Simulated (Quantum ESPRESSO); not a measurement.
## Magnetic state of NiSn from several starts

Wanted: the moments of NiSn and the energy of each order that was tried.

Program: Quantum ESPRESSO 7.5. Level of theory: PBEsol; plane waves with GBRV 1.5 PBEsol potentials, no spin-orbit coupling. Results are calculated unless marked as measured.

Report form: the programs' logs are mostly left out.

## (1) Set-up

Symmetry: P6_3/mmc, No. 194, hexagonal system. The conventional cell has a = 4.048 Å, b = 4.048 Å, c = 5.123 Å, α = 90.00°, β = 90.00°, γ = 120.00°. Nearest to Ni lie 2 Ni at 2.56 Å and 6 Sn at 2.67 Å. Nearest to Sn lie 6 Ni at 2.67 Å. Farther neighbours are not listed.

The cell comes from the Crystallography Open Database.

## (2) Start 1: ferro ++

The signs are those of the starting moments on the seeded atoms, the atoms that are given a moment.

pw.in reads:

```
&CONTROL
  calculation = 'scf'
  prefix = 'pwscf'
  outdir = './tmp'
  pseudo_dir = './pseudo'
  disk_io = 'nowf'
/
&SYSTEM
  ibrav = 0
  nat = 4
  ntyp = 2
  ecutwfc = 40
  ecutrho = 240
  nbnd = 59
  occupations = 'smearing'
  smearing = 'fd'
  degauss = 0.00367493
  nspin = 2
  starting_magnetization(1) = 0.0556
  starting_magnetization(2) = 0
/
&ELECTRONS
  conv_thr = 8d-09
  electron_maxstep = 150
  mixing_beta = 0.3
/
ATOMIC_SPECIES
Ni     58.6934 ni_pbesol_v1.4.uspp.F.UPF
Sn    118.7100 sn_pbesol_v1.4.uspp.F.UPF
CELL_PARAMETERS bohr
   7.6496113525    0.0000000000    0.0000000000
  -3.8248056762    6.6247577603    0.0000000000
   0.0000000000    0.0000000000    9.6810669365
ATOMIC_POSITIONS crystal
Ni      0.0000000000    0.0000000000    0.0000000000
Ni      0.0000000000    0.0000000000    0.5000000000
Sn      0.3333333333    0.6666666667    0.2500000000
Sn      0.6666666667    0.3333333333    0.7500000000
K_POINTS automatic
8 8 8 0 0 0
```

On the command line:

```
> OMP_NUM_THREADS=1 mpirun -n 4 pw.x -nk 4 -in pw.in > pw.out
```

Wall time 65 s (4 MPI ranks of Intel Xeon Platinum 8488C (Sapphire Rapids), shared host); peak memory 0.58 GiB.

The spin moment in the atom's sphere vanishes on all atoms.

Numbers from this step:

- smearing term TS: 0.01478 eV
- magnetization: 0 μB
- absolute magnetization: 0 μB
- final state: non-magnetic

## (3) Run 2 (antiferro q=(0,1/2,0) +−−+)

This order needs a doubled cell of 8 atoms. The wavevector q is in fractions of the reciprocal vectors of the crystal's primitive cell, as the cells of these inputs are built from it; moments change sign between cells as cos(2π q·R).

pw.in reads:

```
&CONTROL
  calculation = 'scf'
  prefix = 'pwscf'
  outdir = './tmp'
  pseudo_dir = './pseudo'
  disk_io = 'nowf'
/
&SYSTEM
  ibrav = 0
  nat = 8
  ntyp = 3
  ecutwfc = 40
  ecutrho = 240
  nbnd = 95
  occupations = 'smearing'
  smearing = 'fd'
  degauss = 0.00367493
  nspin = 2
  starting_magnetization(1) = 0.0556
  starting_magnetization(2) = -0.0556
  starting_magnetization(3) = 0
/
&ELECTRONS
  conv_thr = 1.6d-08
  electron_maxstep = 150
  mixing_beta = 0.3
/
ATOMIC_SPECIES
Ni1    58.6934 ni_pbesol_v1.4.uspp.F.UPF
Ni2    58.6934 ni_pbesol_v1.4.uspp.F.UPF
Sn    118.7100 sn_pbesol_v1.4.uspp.F.UPF
CELL_PARAMETERS bohr
   7.6496113525    0.0000000000    0.0000000000
  -7.6496113525   13.2495155206    0.0000000000
   0.0000000000    0.0000000000    9.6810669365
ATOMIC_POSITIONS crystal
Ni1     0.0000000000    0.0000000000    0.0000000000
Ni2     0.0000000000    0.5000000000    0.0000000000
Ni2     0.0000000000    0.0000000000    0.5000000000
Ni1     0.0000000000    0.5000000000    0.5000000000
Sn      0.3333333333    0.3333333334    0.2500000000
Sn      0.3333333333    0.8333333333    0.2500000000
Sn      0.6666666667    0.1666666666    0.7500000000
Sn      0.6666666667    0.6666666666    0.7500000000
K_POINTS automatic
8 4 8 0 0 0
```

It took 6.1 min on 4 MPI ranks; peak memory 1.4 GiB.

Spin moment in the atom's sphere by atom:

```csv
atom,spin moment in the atom's sphere (μB)
Ni1,0.0001
Ni2,-0.0001
Ni3,-0.0001
Ni4,0.0001
Sn5,0.0000
Sn6,0.0000
Sn7,0.0000
Sn8,0.0000
```

This step gave:

* smearing term TS: 0.02955 eV
* magnetization: 0 μB
* absolute magnetization: 0 μB
* final state: non-magnetic

## (4) Run 3, typed as antiferro +−

pw.in reads:

```
&CONTROL
  calculation = 'scf'
  prefix = 'pwscf'
  outdir = './tmp'
  pseudo_dir = './pseudo'
  disk_io = 'nowf'
/
&SYSTEM
  ibrav = 0
  nat = 4
  ntyp = 3
  ecutwfc = 40
  ecutrho = 240
  nbnd = 58
  occupations = 'smearing'
  smearing = 'fd'
  degauss = 0.00367493
  nspin = 2
  starting_magnetization(1) = 0.0556
  starting_magnetization(2) = -0.0556
  starting_magnetization(3) = 0
/
&ELECTRONS
  conv_thr = 8d-09
  electron_maxstep = 150
  mixing_beta = 0.3
/
ATOMIC_SPECIES
Ni1    58.6934 ni_pbesol_v1.4.uspp.F.UPF
Ni2    58.6934 ni_pbesol_v1.4.uspp.F.UPF
Sn    118.7100 sn_pbesol_v1.4.uspp.F.UPF
CELL_PARAMETERS bohr
   7.6496113525    0.0000000000    0.0000000000
  -3.8248056762    6.6247577603    0.0000000000
   0.0000000000    0.0000000000    9.6810669365
ATOMIC_POSITIONS crystal
Ni1     0.0000000000    0.0000000000    0.0000000000
Ni2     0.0000000000    0.0000000000    0.5000000000
Sn      0.3333333333    0.6666666667    0.2500000000
Sn      0.6666666667    0.3333333333    0.7500000000
K_POINTS automatic
8 8 8 0 0 0
```

Wall time 85 s (4 MPI ranks); peak memory 0.64 GiB; 5.6 min of CPU time.

The spin moment in the atom's sphere vanishes on all atoms.

Read from the output:

```
smearing term TS       : 0.01478 eV
magnetization          : 0 μB
absolute magnetization : 0 μB
final state            : non-magnetic
```

## (5) Start 4: antiferro q=(0,1/2,1/2) +−+−

The cell is doubled to 8 atoms to hold this order.

pw.in reads:

```
&CONTROL
  calculation = 'scf'
  prefix = 'pwscf'
  outdir = './tmp'
  pseudo_dir = './pseudo'
  disk_io = 'nowf'
/
&SYSTEM
  ibrav = 0
  nat = 8
  ntyp = 3
  ecutwfc = 40
  ecutrho = 240
  nbnd = 95
  occupations = 'smearing'
  smearing = 'fd'
  degauss = 0.00367493
  nspin = 2
  starting_magnetization(1) = 0.0556
  starting_magnetization(2) = -0.0556
  starting_magnetization(3) = 0
/
&ELECTRONS
  conv_thr = 1.6d-08
  electron_maxstep = 150
  mixing_beta = 0.3
/
ATOMIC_SPECIES
Ni1    58.6934 ni_pbesol_v1.4.uspp.F.UPF
Ni2    58.6934 ni_pbesol_v1.4.uspp.F.UPF
Sn    118.7100 sn_pbesol_v1.4.uspp.F.UPF
CELL_PARAMETERS bohr
   7.6496113525    0.0000000000    0.0000000000
  -7.6496113525   13.2495155206    0.0000000000
  -3.8248056762    6.6247577603    9.6810669365
ATOMIC_POSITIONS crystal
Ni1     0.0000000000    0.0000000000    0.0000000000
Ni2     0.0000000000    0.5000000000    0.0000000000
Ni1     0.0000000000    0.7500000000    0.5000000000
Ni2     0.0000000000    0.2500000000    0.5000000000
Sn      0.3333333333    0.2083333333    0.2500000000
Sn      0.3333333333    0.7083333333    0.2500000000
Sn      0.6666666667    0.7916666666    0.7500000000
Sn      0.6666666667    0.2916666666    0.7500000000
K_POINTS automatic
8 4 8 0 0 0
```

Elapsed: 6.5 min, on 4 MPI ranks; peak memory 1.3 GiB.

This step gave:

| Property | Result |
| --- | --- |
| smearing term TS | 0.02955 eV |
| magnetization | 0 μB |
| absolute magnetization | 0 μB |
| final state | non-magnetic |
| largest moment | 0 μB |

## (6) Run 5 (no spin polarisation)

pw.in reads:

```
&CONTROL
  calculation = 'scf'
  prefix = 'pwscf'
  outdir = './tmp'
  pseudo_dir = './pseudo'
  disk_io = 'nowf'
/
&SYSTEM
  ibrav = 0
  nat = 4
  ntyp = 2
  ecutwfc = 40
  ecutrho = 240
  nbnd = 58
  occupations = 'smearing'
  smearing = 'fd'
  degauss = 0.00367493
/
&ELECTRONS
  conv_thr = 8d-09
  electron_maxstep = 150
  mixing_beta = 0.3
/
ATOMIC_SPECIES
Ni     58.6934 ni_pbesol_v1.4.uspp.F.UPF
Sn    118.7100 sn_pbesol_v1.4.uspp.F.UPF
CELL_PARAMETERS bohr
   7.6496113525    0.0000000000    0.0000000000
  -3.8248056762    6.6247577603    0.0000000000
   0.0000000000    0.0000000000    9.6810669365
ATOMIC_POSITIONS crystal
Ni      0.0000000000    0.0000000000    0.0000000000
Ni      0.0000000000    0.0000000000    0.5000000000
Sn      0.3333333333    0.6666666667    0.2500000000
Sn      0.6666666667    0.3333333333    0.7500000000
K_POINTS automatic
8 8 8 0 0 0
```

It took 37 s on 4 MPI ranks; peak memory 0.45 GiB; 2.4 min of CPU time.

This step gave:

| Property | Result |
| --- | --- |
| smearing term TS | 0.01478 eV |
| final state | non-magnetic (no spin polarisation) |

## (7) An input with a fault

As a test, an input with a fault in it is run.

pw.in reads:

```
&CONTROL
  calculation = 'scf'
  prefix = 'pwscf'
  outdir = './tmp'
  pseudo_dir = './pseudo'
  disk_io = 'nowf'
/
&SYSTEM
  ibrav = 0
  nat = 4
  ntyp = 2
  ecutwfc = 40
  ecutrho = 240
  nbnd = 59
  occupations = 'smearing'
  smearing = 'fd'
  degauss = 0.00367493
  nspin = 2
  starting_magnetization(1) = 0.0556
  starting_magnetization(2) = 0
/
&ELECTRONS
  conv_thr = 8d-09
  electron_maxstep = 50
  mixing_beta = 0.003
  mixing_ndim = 1
/
ATOMIC_SPECIES
Ni     58.6934 ni_pbesol_v1.4.uspp.F.UPF
Sn    118.7100 sn_pbesol_v1.4.uspp.F.UPF
CELL_PARAMETERS angstrom
   4.0480000000    0.0000000000    0.0000000000
  -2.0240000000    3.5056708345    0.0000000000
   0.0000000000    0.0000000000    5.1230000000
ATOMIC_POSITIONS crystal
Ni      0.0000000000    0.0000000000    0.0000000000
Ni      0.0000000000    0.0000000000    0.5000000000
Sn      0.3333333333    0.6666666667    0.2500000000
Sn      0.6666666667    0.3333333333    0.7500000000
K_POINTS automatic
8 8 8 0 0 0
```

Wall time 2.4 min (4 MPI ranks); peak memory 0.56 GiB.

Residual by cycle:

cycle, log10 residual and a bar from the least value:
```
        1        3.2 ##############################
        5        2.4 ####################
       10        1.7 ############
       14        1.7 ############
       19        1.5 #########
       23        1.4 #######
       28        1.2 ######
       32        1.2 #####
       37        1.2 #####
       41        1.1 ####
       46        0.9 #
       50        0.8
```

The run stopped without converging, so none of its numbers is a property of the system.

After 50 cycles the residual stands at 6.1, against 19 at cycle 26 and a least value of 6.1. The cap of 50 cycles in the input ended the loop.

The fault put into the input: mixing far too weak.

## (8) Energies of the orders

An order is kept where moments of 0.15 μB or more survive with the typed signs; meshes match where a doubled cell samples the same k points as the first cell.

Orders:

```
                       start   final state  typed order kept  energy over the lowest (meV a seeded atom)  largest site moment (μB)  net moment (μB a cell of the first run)  mesh matched  CPU time (s)
                    ferro ++  non-magnetic                no                                     0.04398                         0                                        0           yes         259.8
  antiferro q=(0,1/2,0) +--+  non-magnetic                no                                     0.04412                         0                                        0           yes          1465
                antiferro +-  non-magnetic                no                                     0.04396                         0                                        0           yes         337.1
antiferro q=(0,1/2,1/2) +-+-  non-magnetic                no                                     0.04489                         0                                        0           yes          1569
        no spin polarisation  non-magnetic                 -                                           0                         0                                        0           yes         145.6
```

## (9) What came out

| Item | Value |
| --- | --- |
| lowest state found | non-magnetic (from ferro ++, antiferro q=(0,1/2,0) +--+, antiferro +-, antiferro q=(0,1/2,1/2) +-+- and no spin polarisation) |
| largest site moment | 0 μB |

The lowest state carries no moment, and no start kept one. This is the lowest of 5 collinear or spinless starts, no proof of the ground state.

[Logs and program files are shortened in this print: banners, set-up blocks, solver, clock and traceback lines can be left out without a mark of their own.]

[Logs are printed without paths, hosts, clocks, repeated set-up lines and the standing remarks that a program may print on its own settings, such as how far it seeks lower states.]

[Hosts, paths, dates, database ids (printed as entryN), source tags and the programs' standing remarks are cut or masked in the printed files.]

[Where a cell is said to come from a database of computed structures, the database is the Materials Project.]
